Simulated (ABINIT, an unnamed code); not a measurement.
# Excitons of Be2C (Fm-3m): kernels and approximations, part 3 of 3

How far does the k mesh set the exciton binding of Be2C (Fm-3m)?

ABINIT 10.8.3.22 (patched build) and the unnamed code; PBE and many-body steps on it, plane waves. Known limits of the many-body steps: not at the basis limit; coarse k mesh; bindings not settled in the k mesh.

So far. Step 13 (Empty states on the mesh, 8×8×8 mesh, 21 bands): On this mesh the gap is 1.249 eV.

The database entry behind the starting cell differs from later determinations by our own check (0.1 to 0.3 % short, probably kX units), so it need not match the best structure at ambient conditions.

### 14. Denser, shifted k mesh (8×8×8)

This step: Bethe-Salpeter equation on PBE with a scissors shift, plane waves, norm-conserving pseudopotentials.

Contents of run.abi:

```
acell 3*1.0 Angstrom
rprim 
  -0.000000000000 2.165000000000 2.165000000000
  2.165000000000 0.000000000000 2.165000000000
  2.165000000000 2.165000000000 -0.000000000000
ntypat 2
znucl 4 6
natom 3
typat 1 1 2
xred 
  0.250000000000 0.250000000000 0.250000000000
  0.750000000000 0.750000000000 0.750000000000
  0.000000000000 0.000000000000 0.000000000000
pp_dirpath "pseudos"
pseudos "Be.upf, C.upf"
ecut 38
ngkpt 8 8 8
nshiftk 1
shiftk 0.11 0.21 0.31
kptopt 3
chksymbreak 0
istwfk *1
occopt 1
irdwfk 1
optdriver 99
bs_calctype 1
mbpt_sciss 0.445 eV
bs_loband 4
nband 9
bs_exchange_term 1
bs_coulomb_term 21
bs_coupling 0
bs_algorithm 2
bs_freq_mesh 0 11 0.1 eV
zcut 0.15 eV
ecuteps 3
ecutwfn 19
inclvkb 2
mdf_epsinf 6.98
irdden 1
bs_haydock_niter 300
bs_haydock_tol -0.02 0
indata_prefix "in"
outdata_prefix "out"
tmpdata_prefix "tmp"
```

Run with:

```console
abinit run.abi > log
```

Numbers of over 12 decimals in the logs are rounded to 6 here.

The program printed:

```text
.Version 10.8.3.22 of ABINIT. v10.8.2 released Aug 2026.

 Symmetries : space group Fm -3 m (#225); Bravais cF (face-center cubic)
[... echo of the input left out ...]
== DATASET  1 ==================================================================
-   mpi_nproc: 1, omp_nthreads: -1 (-1 if OMP is not activated)

--- !DatasetInfo
iteration_state: {dtset: 1, }
dimensions: {natom: 3, nkpt: 512, mband: 9, nsppol: 1, nspinor: 1, nspden: 1, mpw: 553, }
cutoff_energies: {ecut:  19.0, pawecutdg:  -1.0, }
[...]
0.1000   6.7652   0.0033   6.4393   0.0027   7.2026   0.0040
   0.2000   6.7685   0.0066   6.4420   0.0055   7.2066   0.0080
[...]
0.8000   6.8355   0.0273   6.4973   0.0224   7.2881   0.0332
   0.9000   6.8548   0.0309   6.5132   0.0254   7.3117   0.0377

== END DATASET(S) ==============================================================
================================================================================

 -outvars: echo values of variables after computation  --------
           etotal      0.0000000000E+00
            nband           9
             nkpt         512
          spgroup         225
 [... the other variables as echoed above ...]

 Calculation completed.
```

The job ended (1 MPI rank of Arm Neoverse V2, shared host).

Numbers from this step:

| Quantity | Value |
| --- | --- |
| direct gap of the transition levels | 4.657 eV |
| transitions in the window | 4608 |
| Coulomb term of one mesh cell | 0.2684 eV |

### 15. Screening cutoff above the file's

Edit run.abi of step 14 so:

```diff
@@ -16,6 +16,6 @@
 ecut 38
-ngkpt 8 8 8
+ngkpt 4 4 4
 nshiftk 1
-shiftk 0.11 0.21 0.31
-kptopt 3
+shiftk 0 0 0
+kptopt 1
 chksymbreak 0
@@ -28,16 +28,13 @@
 bs_loband 4
-nband 9
+nband 8
 bs_exchange_term 1
-bs_coulomb_term 21
+bs_coulomb_term 11
 bs_coupling 0
-bs_algorithm 2
-bs_freq_mesh 0 11 0.1 eV
+bs_algorithm 1
+bs_freq_mesh 0 8 0.05 eV
 zcut 0.15 eV
-ecuteps 3
+ecuteps 13.2
 ecutwfn 19
 inclvkb 2
-mdf_epsinf 6.98
-irdden 1
-bs_haydock_niter 300
-bs_haydock_tol -0.02 0
+irdscr 1
 indata_prefix "in"
```

Run with:

```console
abinit run.abi > log
```

The program printed:

```text
.Version 10.8.3.22 of ABINIT. v10.8.2 released Aug 2026.

 Symmetries : space group Fm -3 m (#225); Bravais cF (face-center cubic)
[... echo of the input left out ...]
== DATASET  1 ==================================================================
-   mpi_nproc: 1, omp_nthreads: -1 (-1 if OMP is not activated)

--- !DatasetInfo
iteration_state: {dtset: 1, }
dimensions: {natom: 3, nkpt: 8, mband: 8, nsppol: 1, nspinor: 1, nspden: 1, mpw: 560, }
cutoff_energies: {ecut:  19.0, pawecutdg:  -1.0, }
electrons: {nelect:   1.20000000E+01, charge:   0.00000000E+00, occopt:   1.00000000E+00, tsmear:   1.00000000E-02, }

 Exciton: Calculation of dielectric properties by solving the Bethe-Salpeter equation
 in frequency domain and reciprocal space on a transitions basis set.
 Based on a program developed by L. Reining, V. Olevano, F. Sottile,
 S. Albrecht, and G. Onida. Incorporated in ABINIT by M. Giantomassi.

.Using double precision arithmetic ; gwpc =  8

[... cell and pseudopotentials left out ...]
--------------------------------------------------------------------------------

 ==== K-mesh for the wavefunctions ====
 Number of points in the irreducible wedge :     8
[... list of points left out ...]
 Together with 48 symmetry operations and time-reversal symmetry
 yields    64 points in the full Brillouin Zone.

 ==== Q-mesh for the screening function ====
 Number of points in the irreducible wedge :     8
[... list of points left out ...]
 Together with 48 symmetry operations and time-reversal symmetry
 yields    64 points in the full Brillouin Zone.

 vcoul_init : cutoff-mode = AUXILIARY_FUNCTION
 q-points for optical limit:   1
     1)      0.000010    0.000020    0.000030
 setmesh: FFT mesh size selected  =    18x   18x   18
[...]
average of density, n =  0.087460
 r_s =    1.3976
 omega_plasma =   28.5273 [eV]

. Writing resonant excitonic Hamiltonian on file out_BSR; file size=   0.00 [Gb].
 Direct diagonalization of the resonant excitonic Hamiltonian, Matrix size= 384
. Using LAPACK sequential version.
 Excitonic eigenvalues in eV up to n=   32
   4.17398   4.17599   4.17916   4.18517   4.19087   4.19231   5.89558   5.90009
   5.90031   5.90921   5.91556   5.91712   6.56132   6.56457   6.59302   6.63673
   6.63839   6.65350   6.65445   6.66373   6.68008   6.68133   6.68775   6.69345
   6.70300   6.70371   6.70597   6.70633   6.70688   6.71149   6.71261   6.71454

 First excitonic eigenvalue=    4.17 [eV]
 Last  excitonic eigenvalue=   15.57 [eV]

 GW  direct gap       4.62  0.00 [eV]
 EXC direct gap       4.17  0.00 [eV]
 EXC binding energy   0.44  0.00 [eV]

 Excitonic eigenvalues up to the GW energy gap [eV]
  1 (  4.17  0.00)
  2 (  4.18  0.00)
  3 (  4.18  0.00)
  4 (  4.19  0.00)
  5 (  4.19  0.00)
  6 (  4.19  0.00)

 Macroscopic dielectric function:
 omega [eV] <KS_RPA_nlf>  <GW_RPA_nlf>  <BSE>
   0.0000   7.2604   0.0000   6.8698   0.0000   7.4321   0.0000
   0.0500   7.2608   0.0022   6.8701   0.0018   7.4325   0.0024
   0.1000   7.2619   0.0045   6.8710   0.0036   7.4337   0.0049
[...]
0.4000   7.2844   0.0181   6.8891   0.0146   7.4581   0.0197
   0.4500   7.2908   0.0204   6.8943   0.0164   7.4650   0.0222

 Writing KS-RPA macroscopic dielectric function without local fields to file: out_RPA_NLF_MDF
 Writing GW-RPA macroscopic dielectric function without local fields to file: out_GW_NLF_MDF
 Writing EXC Macroscopic dielectric function to file: out_EXC_MDF

== END DATASET(S) ==============================================================
================================================================================

 -outvars: echo values of variables after computation  --------
           etotal      0.0000000000E+00
            nband           8
             nkpt           8
          spgroup         225
 [... the other variables as echoed above ...]

 Calculation completed.
```

Hardware: 1 MPI rank.

The run ended normally, though the input holds a fault or crude settings.

The fault put into this input: screening cutoff above the file's.

### 16. The runs together

| run | mesh | transitions | broadening (eV) | direct gap (eV) | lowest state (eV) | binding (eV) | mesh cell's term (eV) | tallest peak (eV) | height |
| --- | --- | --- | --- | --- | --- | --- | --- | --- | --- |
| excitons | 4×4×4 | 576 | 0.15 | 4.616 | 4.171 | 0.445 | 0.454 | 6.70 | 57.0 |
| triplet (no exchange term) | 4×4×4 | 576 | 0.15 | 4.616 | 4.151 | 0.465 | 0.454 | - | - |
| beyond Tamm-Dancoff | 4×4×4 | 576 | 0.15 | 4.616 | 4.170 | 0.446 | 0.454 | 6.65 | 58.1 |
| RPA with local fields (no direct term) | 4×4×4 | 576 | 0.15 | 4.616 | - | - | - | 7.90 | 77.9 |
| model screening | 4×4×4 | 576 | 0.15 | 4.616 | - | - | 0.537 | 6.60 | 56.2 |
| denser, shifted k mesh (6×6×6) | 6×6×6 | 1944 | 0.15 | 4.689 | - | - | 0.358 | 6.80 | 32.7 |
| denser, shifted k mesh (8×8×8) | 8×8×8 | 4608 | 0.15 | 4.657 | - | - | 0.268 | 7.00 | 34.8 |

### 17. What came out

| Property | Result |
| --- | --- |
| excitons | lowest state 4.171 eV (not settled in the k mesh) |
| triplet (no exchange term) | lowest state 4.151 eV (not settled in the k mesh) |
| beyond Tamm-Dancoff | lowest state 4.170 eV (not settled in the k mesh) |
| RPA with local fields (no direct term) | tallest peak 7.9 eV |
| model screening | tallest peak 6.6 eV |
| denser, shifted k mesh (6×6×6) | tallest peak 6.8 eV |
| denser, shifted k mesh (8×8×8) | tallest peak 7.0 eV |

On the 4×4×4 mesh the lowest exciton lies at 4.171 eV, 0.445 eV below the direct gap; one cell of the mesh carries a screened Coulomb term of 0.45 eV, so this binding is not shown settled. That state is dark or weak; the first strong one lies at 4.190 eV. Bindings below are those of the lowest state. The rigid shift leaves the direct gap −0.50 eV from the G0W0 value, so all exciton energies with it are off by about as much; bindings are little touched. Triplet (no exchange term), against «excitons (4×4×4)»: the lowest state moves by −0.020 eV (keys changed: bs_exchange_term and bs_freq_mesh). Triplets are dark. Beyond Tamm-Dancoff, against «excitons (4×4×4)»: the lowest state stays within 0.01 eV (keys changed: bs_coupling and bs_freq_mesh). RPA with local fields (no direct term), against «excitons (4×4×4)»: the tallest peak goes from 6.70 eV to 7.90 eV (keys changed: bs_coulomb_term, bs_algorithm, bs_haydock_niter and bs_haydock_tol). Model screening, against «excitons (4×4×4)»: the tallest peak goes from 6.70 eV to 6.60 eV (keys changed: bs_coulomb_term, bs_algorithm, irdscr, mdf_epsinf, irdden, bs_haydock_niter and bs_haydock_tol). Denser, shifted k mesh (6×6×6), against «model screening (4×4×4)»: the tallest peak goes from 6.60 eV to 6.80 eV (keys changed: ngkpt, shiftk, kptopt and ecuteps). Denser, shifted k mesh (8×8×8), against «denser, shifted k mesh (6×6×6)»: the tallest peak goes from 6.80 eV to 7.00 eV (keys changed: ngkpt). For «beyond Tamm-Dancoff» the program prints the energy to 0.01 eV alone, so further digits and smaller shifts mean nothing. A rigid shift treats all transitions alike. In the G0W0 table the openings from the upper filled bands to the empty bands at the same k run from +0.94 to +1.37 eV (median +0.94), where the shift is +0.45 eV, so peaks stand off by such differences. Lines within a few meV of each other can be one level split by numerical noise, or distinct levels. Screening is static and electronic alone, and only transitions inside the band window count. The 4×4×4 mesh is coarse for this cell, which bears on the long-range parts of exchange and screening.

[Paths, hosts, dates, memory and timing lines, banners, echoed tables and standing remarks are left out of the program output.]

[Logs are printed without paths, hosts, clocks, repeated set-up lines and the standing remarks that a program may print on its own settings, such as how far it seeks lower states.]

[Runs of the session that timed out or met a known fault of the program may be left out.]

[Hosts, paths, dates, database ids (printed as entryN), source tags and the programs' standing remarks are cut or masked in the printed files.]

[G0W0 gaps are taken among the corrected bands and points alone; a level outside them can change the order at an edge.]

[Where the unnamed code stands beside ABINIT at settings called matched, ABINIT's density can come from a denser mesh and the files from another edition; pairs whose starting gaps differed by over 0.03 eV were left out, so agreement reads better than it is.]
